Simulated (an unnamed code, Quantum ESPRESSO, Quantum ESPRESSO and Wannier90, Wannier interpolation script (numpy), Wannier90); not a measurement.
**CrN: intrinsic Hall effects**

Aim: the intrinsic anomalous Hall and Nernst conductivities of CrN, and how far they are converged.

Method: PBEsol, plane waves, spinors with spin–orbit coupling; Wannier interpolation, in Quantum ESPRESSO and Wannier90.

### 1. Starting point

Symmetry: F-43m, No. 216, cubic system. The conventional cell has a = 4.400 Å, b = 4.400 Å, c = 4.400 Å, α = 90.00°, β = 90.00°, γ = 90.00°. Nearest to Cr lie 4 N at 1.91 Å. N has 4 Cr at 1.91 Å nearest. Farther neighbours and most contacts between anions are not listed.

The cell is taken from the Materials Project. The cell comes from a database of computed structures and need not be a phase that has been made.

### 2. Self-consistent run

Anomalous and spin Hall currents need spin–orbit coupling here, so the states are spinors from the start. The run fixes the density and the energy scale for the windows of the Wannier step. With the coupling on, the direction of the moments lowers the symmetry and decides which components may be finite.

Starting order: parallel moments, majority spin along (0.00, 1.00, 0.00).

scf.in

```
&control
  calculation = 'scf', prefix = 'w', outdir = './tmp', pseudo_dir = './pseudo'
/
&system
  ibrav = 0, nat = 2, ntyp = 2
  ecutwfc = 80
  occupations = 'smearing', smearing = 'fd', degauss = 0.003675
  nbnd = 31
  noncolin = .true., lspinorb = .true.
  starting_magnetization(1) = 0.321, angle1(1) = 90.0000, angle2(1) = 90.0000
/
&electrons
  conv_thr = 1e-09, mixing_beta = 0.7, mixing_mode = 'local-TF', electron_maxstep = 100
/
CELL_PARAMETERS angstrom
 0.00000000 2.19985822 2.19985822
 2.19985822 0.00000000 2.19985822
 2.19985822 2.19985822 0.00000000
ATOMIC_SPECIES
 Cr 1.0 Cr.upf
 N 1.0 N.upf
ATOMIC_POSITIONS crystal
 Cr 0.25000000 0.25000000 0.25000000
 N 0.00000000 0.00000000 0.00000000
K_POINTS automatic
 8 8 8 0 0 0
```

Launch:

```bash
$ OMP_NUM_THREADS=1 mpirun -n 2 pw.x -nk 2 -in scf.in > scf.out
```

The log of the run:

```text
[excerpt: banner, timings and solver notes left out]
Program PWSCF v.7.5 starts
     bravais-lattice index     =            0
     lattice parameter (alat)  =       5.8791  a.u.
     unit-cell volume          =     143.6847 (a.u.)^3
     number of atoms/cell      =            2
     number of atomic types    =            2
     number of electrons       =        19.00
     number of Kohn-Sham states=           31
     kinetic-energy cutoff     =      80.0000  Ry
     charge density cutoff     =     320.0000  Ry
     scf convergence threshold =      1.0E-09
     mixing beta               =       0.7000
     number of iterations used =            8  local-TF  mixing
     Exchange-correlation= PBESOL
                           (   1   4  10   8   0   0   0)
     Noncollinear calculation with spin-orbit
     celldm(1)=   5.879069  celldm(2)=   0.000000  celldm(3)=   0.000000
     celldm(4)=   0.000000  celldm(5)=   0.000000  celldm(6)=   0.000000
     crystal axes: (cart. coord. in units of alat)
               a(1) = (   0.000000   0.707107   0.707107 )
               a(2) = (   0.707107   0.000000   0.707107 )
               a(3) = (   0.707107   0.707107   0.000000 )
     reciprocal axes: (cart. coord. in units 2 pi/alat)
               b(1) = ( -0.707107  0.707107  0.707107 )
               b(2) = (  0.707107 -0.707107  0.707107 )
               b(3) = (  0.707107  0.707107 -0.707107 )
     PseudoPot. # 1 for Cr read from file:
     ./pseudo/Cr.upf
     Pseudo is Norm-conserving + core correction, Zval = 14.0
     Generated using ONCVPSP code by D. R. Hamann
     PseudoPot. # 2 for N  read from file:
     ./pseudo/N.upf
     Pseudo is Norm-conserving + core correction, Zval =  5.0
     Generated using ONCVPSP code by D. R. Hamann
     atomic species   valence    mass     pseudopotential
     Cr               14.00     1.00000     Cr( 1.00)
     N                 5.00     1.00000     N ( 1.00)
      8 Sym. Ops. (no inversion) found
   Cartesian axes
     site n.     atom                  positions (alat units)
         1        Cr     tau(   1) = (   0.3535534   0.3535534   0.3535534  )
         2        N      tau(   2) = (   0.0000000   0.0000000   0.0000000  )
     number of k points=    87  Fermi-Dirac smearing, width (Ry)=  0.0037
                       cart. coord. in units 2pi/alat
        k(    1) = (   0.0000000   0.0000000   0.0000000), wk =   0.0019531
        k(    2) = (   0.0883883   0.0883883  -0.0883883), wk =   0.0156250
[... cut ...]
          k = 0.7071-0.0000 0.1768 (  1734 PWs)   bands (ev):
   -59.0860 -56.9389 -31.0986 -30.7620 -30.3249 -28.7378 -28.3952 -28.1714
    -1.0391  -1.0044   6.7891   7.3038   9.3193   9.5716   9.7301   9.9294
    11.4012  12.4687  12.7418  13.3812  14.4000  14.6698  15.0882  15.7143
    15.9055  16.9040  21.8665  22.6764  25.0308  25.5826  27.8365
          k =-0.0000-0.7071 0.1768 (  1734 PWs)   bands (ev):
   -59.0860 -56.9389 -31.0675 -30.8230 -30.2919 -28.7027 -28.4703 -28.1344
    -1.0391  -1.0044   6.7891   7.3038   9.3193   9.5716   9.7300   9.9294
    11.4009  12.4703  12.7404  13.3814  14.3997  14.6696  15.0878  15.7172
    15.9035  16.9039  21.8665  22.6764  25.0308  25.5826  27.8365
          k = 0.7071-0.3536-0.0000 (  1744 PWs)   bands (ev):
   -59.0860 -56.9389 -31.1156 -30.7493 -30.3191 -28.7234 -28.3811 -28.2029
    -1.0261  -1.0244   7.2909   7.8103   8.7366   9.0014   9.7659   9.8995
    11.3099  12.3914  12.4800  13.2795  14.2755  14.4731  15.4649  15.7344
    16.0245  17.3007  22.7019  23.3816  25.0849  25.5703  27.0216
          k = 0.7071-0.0000 0.3536 (  1744 PWs)   bands (ev):
   -59.0860 -56.9389 -31.0830 -30.7924 -30.3089 -28.7202 -28.4328 -28.1536
    -1.0453  -1.0062   7.2881   7.8106   8.7326   9.0059   9.7515   9.9194
    11.3083  12.3972  12.5033  13.2793  14.2476  14.4567  15.4320  15.7335
    16.0413  17.3336  22.7033  23.3790  25.0965  25.5574  27.0487
     the Fermi energy is    13.7490 ev
!    total energy              =    -198.54050340 Ry
     estimated scf accuracy    <          1.1E-10 Ry
     smearing contrib. (-TS)   =      -0.00070784 Ry
     internal energy E=F+TS    =    -198.53979556 Ry
     The total energy is F=E-TS. E is the sum of the following terms:
     one-electron contribution =     -80.19935240 Ry
     hartree contribution      =      49.20428909 Ry
     xc contribution           =     -32.17180954 Ry
     ewald contribution        =    -135.37292271 Ry
     total magnetization       =     0.00     1.97    -0.00 Bohr mag/cell
     absolute magnetization    =     2.19 Bohr mag/cell
     convergence has been achieved in  10 iterations
     XML data file, charge density, pseudopotentials, collected wavefunctions
     Called by init_run:
     Called by electrons:
     Called by c_bands:
     Called by *egterg:
     Called by h_psi:
                                        0.00s GPU  (    1673 calls)
     General routines
     Parallel routines
=------------------------------------------------------------------------------=
   JOB DONE.
=------------------------------------------------------------------------------=
=------------------------------------------------------------------------------=
   JOB DONE.
=------------------------------------------------------------------------------=
```

Run time: 89 s. Hardware: 2 MPI ranks of Arm Neoverse V1, shared host; 3 min of CPU time.

This step gave:

- Fermi energy: 13.75 eV
- magnetization: 0, 1.97, 0 μB
- absolute magnetization: 2.19 μB

Spin moment in the sphere by atom:

| atom | x (μB) | y (μB) | z (μB) | size |
| --- | --- | --- | --- | --- |
| Cr1 | 0.00 | 1.65 | 0.00 | 1.65 |
| N2 | 0.00 | -0.10 | 0.00 | 0.10 |

The run ends ferromagnetic, in the typed pattern.

### 3. States along a path

A path that lies mostly off the mesh serves as the test of the interpolation.

bands.in

```
&control
  calculation = 'bands', prefix = 'w', outdir = './tmp', pseudo_dir = './pseudo', verbosity = 'low'
/
&system
  ibrav = 0, nat = 2, ntyp = 2
  ecutwfc = 80
  occupations = 'smearing', smearing = 'fd', degauss = 0.003675
  nbnd = 31
  noncolin = .true., lspinorb = .true.
  starting_magnetization(1) = 0.321, angle1(1) = 90.0000, angle2(1) = 90.0000
/
&electrons
  conv_thr = 1e-09, mixing_beta = 0.7, mixing_mode = 'local-TF', electron_maxstep = 100, diago_full_acc = .true.
/
CELL_PARAMETERS angstrom
 0.00000000 2.19985822 2.19985822
 2.19985822 0.00000000 2.19985822
 2.19985822 2.19985822 0.00000000
ATOMIC_SPECIES
 Cr 1.0 Cr.upf
 N 1.0 N.upf
ATOMIC_POSITIONS crystal
 Cr 0.25000000 0.25000000 0.25000000
 N 0.00000000 0.00000000 0.00000000
K_POINTS crystal_b
6
 0.00000000 0.00000000 0.00000000 10
 -0.50000000 -0.50000000 0.00000000 10
 -0.37500000 -0.37500000 0.25000000 10
 -0.37500000 0.00000000 0.37500000 10
 0.00000000 0.00000000 0.00000000 10
 -0.00000000 -0.00000000 0.50000000 10
```

Launch:

```bash
$ OMP_NUM_THREADS=1 mpirun -n 2 pw.x -nk 2 -in bands.in > bands.out
```

The log of the run:

```text
[excerpt: banner, timings and solver notes left out]
[banner, memory and clock lines left out]
     bravais-lattice index     =            0
     lattice parameter (alat)  =       5.8791  a.u.
     unit-cell volume          =     143.6847 (a.u.)^3
     number of atoms/cell      =            2
     number of atomic types    =            2
     number of electrons       =        19.00
     number of Kohn-Sham states=           31
     kinetic-energy cutoff     =      80.0000  Ry
     charge density cutoff     =     320.0000  Ry
     Exchange-correlation= PBESOL
[...]
12.6623  12.6834  13.5735  14.8972  15.0478  15.0670  16.2752  16.2879
    17.3524  17.3698  21.0094  21.4189  23.0539  23.3874  28.4367
          k = 0.3536 0.3536-0.3536 (  1718 PWs)   bands (ev):
   -59.0918 -56.9454 -31.0760 -30.7549 -30.2890 -28.7131 -28.3903 -28.1257
    -1.4330  -1.4130   7.1938   7.3895   8.4899   8.4970   9.0725   9.0727
    12.7035  12.7248  13.4558  14.7969  15.0983  15.1172  16.2107  16.2224
    17.2732  17.2898  21.0917  21.4969  23.0292  23.3686  28.4000
     XML data file, pseudopotentials, collected wavefunctions
                                        0.00s GPU  (    1003 calls)
                                        0.00s GPU  (    1003 calls)
```

Elapsed: 35 s, on 2 MPI ranks.

### 4. Non-self-consistent run

This interface needs every point of a uniform mesh, without symmetry, and many empty states for the outer window.

nscf.in

```
&control
  calculation = 'nscf', prefix = 'w', outdir = './tmp', pseudo_dir = './pseudo', verbosity = 'low'
/
&system
  ibrav = 0, nat = 2, ntyp = 2
  ecutwfc = 80
  occupations = 'smearing', smearing = 'fd', degauss = 0.003675
  nbnd = 40
  noncolin = .true., lspinorb = .true.
  starting_magnetization(1) = 0.321, angle1(1) = 90.0000, angle2(1) = 90.0000
  nosym = .true., noinv = .true.
/
&electrons
  conv_thr = 1e-09, mixing_beta = 0.7, mixing_mode = 'local-TF', electron_maxstep = 100, diago_full_acc = .true.
/
CELL_PARAMETERS angstrom
 0.00000000 2.19985822 2.19985822
 2.19985822 0.00000000 2.19985822
 2.19985822 2.19985822 0.00000000
ATOMIC_SPECIES
 Cr 1.0 Cr.upf
 N 1.0 N.upf
ATOMIC_POSITIONS crystal
 Cr 0.25000000 0.25000000 0.25000000
 N 0.00000000 0.00000000 0.00000000
K_POINTS crystal
125
 0.0000000000 0.0000000000 0.0000000000 0.00800000
 0.0000000000 0.0000000000 0.2000000000 0.00800000
 0.0000000000 0.0000000000 0.4000000000 0.00800000
 ... (the rest of the uniform mesh)
```

Launch:

```bash
$ OMP_NUM_THREADS=1 mpirun -n 2 pw.x -nk 2 -in nscf.in > nscf.out
```

The log of the run:

```text
[excerpt: banner, timings and solver notes left out]
[banner, memory and clock lines left out]
     bravais-lattice index     =            0
     lattice parameter (alat)  =       5.8791  a.u.
     unit-cell volume          =     143.6847 (a.u.)^3
     number of atoms/cell      =            2
     number of atomic types    =            2
     number of electrons       =        19.00
     number of Kohn-Sham states=           40
     kinetic-energy cutoff     =      80.0000  Ry
     charge density cutoff     =     320.0000  Ry
[...]
new r_m :   0.2526 (alat units)  1.4851 (a.u.) for type    2
     The potential is recalculated from file :
     ./tmp/w.save/charge-density
     Starting wfcs are   28 randomized atomic wfcs +   12 random wfcs
     Band Structure Calculation
     End of band structure calculation
     Number of k-points >= 100: set verbosity='high' to print the bands.
     the Fermi energy is    13.7431 ev
     (compare with:    13.7490 eV, computed in scf)
     XML data file, pseudopotentials, collected wavefunctions
                                        0.00s GPU  (    2014 calls)
                                        0.00s GPU  (    2014 calls)
```

Run time: 1.8 min. Hardware: 2 MPI ranks.

### 5. Overlaps, projections and spin matrices

Overlaps between neighbouring points give spreads and the position operator; the spin matrices serve the spin current.

pw2wan.in

```
&inputpp
  outdir = './tmp', prefix = 'w', seedname = 'w'
  write_mmn = .true., write_amn = .true., write_spn = .true., spn_formatted = .true., write_uHu = .true.
/
```

Launch:

```bash
$ OMP_NUM_THREADS=1 mpirun -n 2 pw2wannier90.x -in pw2wan.in > pw2wannier90.out
```

The log of the run:

```text
[excerpt: banner, timings and solver notes left out]
[banner, memory and clock lines left out]
     Reading nscf_save data
     ./tmp/w.save/
     IMPORTANT: XC functional enforced from input :
     Exchange-correlation= PBESOL
                           (   1   4  10   8   0   0   0)
     Any further DFT definition will be discarded
     Please, verify this is what you really want
     Reading collected, re-writing distributed wavefunctions
      Spin CASE ( non-collinear )
  Wannier mode is: standalone
  -----------------
  *** Reading nnkp
  -----------------
[...]
0.353553    0.353553    0.353553  0  1  1    1.000000
    0.353553    0.353553    0.353553  2  1  1    1.000000
[... cut ...]
  ---------------
  Number of local k points =      125
  MMN calculated
  ------------------
  *** Compute  Spin
  ------------------
  Number of local k points =      125
  SPIN calculated
  ----------------
  *** Compute Orb
  ----------------
  *** Compute  uHu
  Number of local k points =      125
  uHu calculated
  *** SHC terms are not computed
  ----------------
  *** Write bands
  ----------------
  *** Plot info is not printed
  *** Parity info is not printed
  ------------
  *** Stop pp
  ------------
     Internal routines:
     Internal routines:
```

Wall time 83 s (2 MPI ranks); 2.8 min of CPU time.

### 6. Subspace and localisation

Wannier90 first disentangles the subspace, then fixes the gauge.

w.win

```
num_wann = 20
num_bands = 32
exclude_bands = 1-8
dis_win_max = 34.14
dis_froz_max = 16.75
dis_num_iter = 200
dis_conv_tol = 1e-7
dis_mix_ratio = 0.8
num_iter = 200
conv_tol = 1e-6
conv_window = 4
num_print_cycles = 50
guiding_centres = true
spinors = true
spn_formatted = true
write_u_matrices = true
begin projections
f=0.250000,0.250000,0.250000:s;d
f=0.000000,0.000000,0.000000:s;p
end projections
begin unit_cell_cart
ang
 0.00000000 2.19985822 2.19985822
 2.19985822 0.00000000 2.19985822
 2.19985822 2.19985822 0.00000000
end unit_cell_cart
begin atoms_frac
Cr 0.25000000 0.25000000 0.25000000
N 0.00000000 0.00000000 0.00000000
end atoms_frac
mp_grid = 5 5 5
begin kpoints
 0.0000000000 0.0000000000 0.0000000000
 0.0000000000 0.0000000000 0.2000000000
 0.0000000000 0.0000000000 0.4000000000
 ... (the rest of the uniform mesh)
end kpoints
```

Launch:

```bash
$ OMP_NUM_THREADS=1 mpirun -n 2 wannier90.x w > wannier90.out
```

The log of the run:

```text
[excerpt: banners, tables of k-points and intermediate centres left out]
                                    SYSTEM
                                    ------
                              Lattice Vectors (Ang)
                    a_1     0.000000   2.199858   2.199858
                    a_2     2.199858   0.000000   2.199858
                    a_3     2.199858   2.199858   0.000000
                   Unit Cell Volume:      21.29188  (Ang^3)
                        Reciprocal-Space Vectors (Ang^-1)
                    b_1    -1.428089   1.428089   1.428089
                    b_2     1.428089  -1.428089   1.428089
                    b_3     1.428089   1.428089  -1.428089
 *----------------------------------------------------------------------------*
 |   Site       Fractional Coordinate          Cartesian Coordinate (Ang)     |
 +----------------------------------------------------------------------------+
 | cr   1   0.25000   0.25000   0.25000   |    1.09993   1.09993   1.09993    |
 | n    1   0.00000   0.00000   0.00000   |    0.00000   0.00000   0.00000    |
 *----------------------------------------------------------------------------*
                                ------------
                                K-POINT GRID
                                ------------
             Grid size =  5 x  5 x  5      Total points =  125
 *---------------------------------- MAIN ------------------------------------*
 |  Number of Wannier Functions               :                20             |
 |  Number of Objective Wannier Functions     :                20             |
 |  Number of input Bloch states              :                32             |
[... cut ...]
             <<< Disentanglement convergence criteria satisfied >>>
        Final Omega_I    14.39466984 (Ang^2)
 +----------------------------------------------------------------------------+
 Writing checkpoint file w.chk... done
 *------------------------------- WANNIERISE ---------------------------------*
[... further iterations ...]
 +--------------------------------------------------------------------+<-- CONV
 Initial State
      0     0.192E+02     0.0000000000       19.2467135043       1.07  <-- CONV
      1    -0.799E+00     0.4001874558       18.4480395330       1.10  <-- CONV
             <<<     Delta < 1.000E-06  over  4 iterations     >>>
             <<< Wannierisation convergence criteria satisfied >>>
 Final State
  WF centre and spread    1  (  1.099892,  1.099929,  1.099929 )     2.24020927
  WF centre and spread    2  (  1.099966,  1.099929,  1.099929 )     2.24020927
  WF centre and spread    3  (  1.099910,  1.099929,  1.099929 )     0.66474348
  WF centre and spread    4  (  1.099948,  1.099929,  1.099929 )     0.66474348
  WF centre and spread    5  (  1.099822,  1.099929,  1.099929 )     0.74390510
  WF centre and spread    6  (  1.100036,  1.099929,  1.099929 )     0.74390510
  WF centre and spread    7  (  1.099935,  1.099929,  1.099929 )     0.74390248
  WF centre and spread    8  (  1.099923,  1.099929,  1.099929 )     0.74390248
  WF centre and spread    9  (  1.099948,  1.099929,  1.099929 )     0.66474391
  WF centre and spread   10  (  1.099911,  1.099929,  1.099929 )     0.66474391
  WF centre and spread   11  (  1.100035,  1.099929,  1.099929 )     0.74390049
  WF centre and spread   12  (  1.099823,  1.099929,  1.099929 )     0.74390049
  WF centre and spread   13  ( -0.000000, -0.000000,  0.000000 )     0.65201528
  WF centre and spread   14  (  0.000001, -0.000000,  0.000000 )     0.65201528
  WF centre and spread   15  (  0.000078, -0.000000, -0.000000 )     0.86755258
  WF centre and spread   16  ( -0.000078, -0.000000, -0.000000 )     0.86755258
  WF centre and spread   17  (  0.000001, -0.000000,  0.000000 )     0.86755243
  WF centre and spread   18  ( -0.000001, -0.000000,  0.000000 )     0.86755243
  WF centre and spread   19  ( -0.000081,  0.000000,  0.000000 )     0.86755025
  WF centre and spread   20  (  0.000081,  0.000000,  0.000000 )     0.86755025
  Sum of centres and spreads ( 13.199149, 13.199149, 13.199149 )    18.11215052
         Spreads (Ang^2)       Omega I      =    14.394669841
        ================       Omega D      =     0.065269328
                               Omega OD     =     3.652211351
    Final Spread (Ang^2)       Omega Total  =    18.112150520
 Writing checkpoint file w.chk... done
 *---------------------------------------------------------------------------*
 |                               PLOTTING                                    |
 *---------------------------------------------------------------------------*
 *===========================================================================*
 *===========================================================================*
 All done: wannier90 exiting
```

This step gave:

* gauge-invariant spread: 14.39 Å²
* diagonal spread: 0.06527 Å²
* off-diagonal spread: 3.652 Å²
* total spread: 18.11 Å²

(Part 1 of 3 ends here.)

[Logs and program files are shortened in this print: banners, set-up blocks, solver, clock and traceback lines can be left out without a mark of their own.]

[Logs are printed without paths, hosts, clocks, repeated set-up lines and the standing remarks that a program may print on its own settings, such as how far it seeks lower states.]

[Hosts, paths, dates, database ids (printed as entryN), source tags and the programs' standing remarks are cut or masked in the printed files.]

[Where a cell is said to come from a database of computed structures, the database is the Materials Project.]

[Lattice constants of own cells that a recipe calls measured were typed without a cited source.]
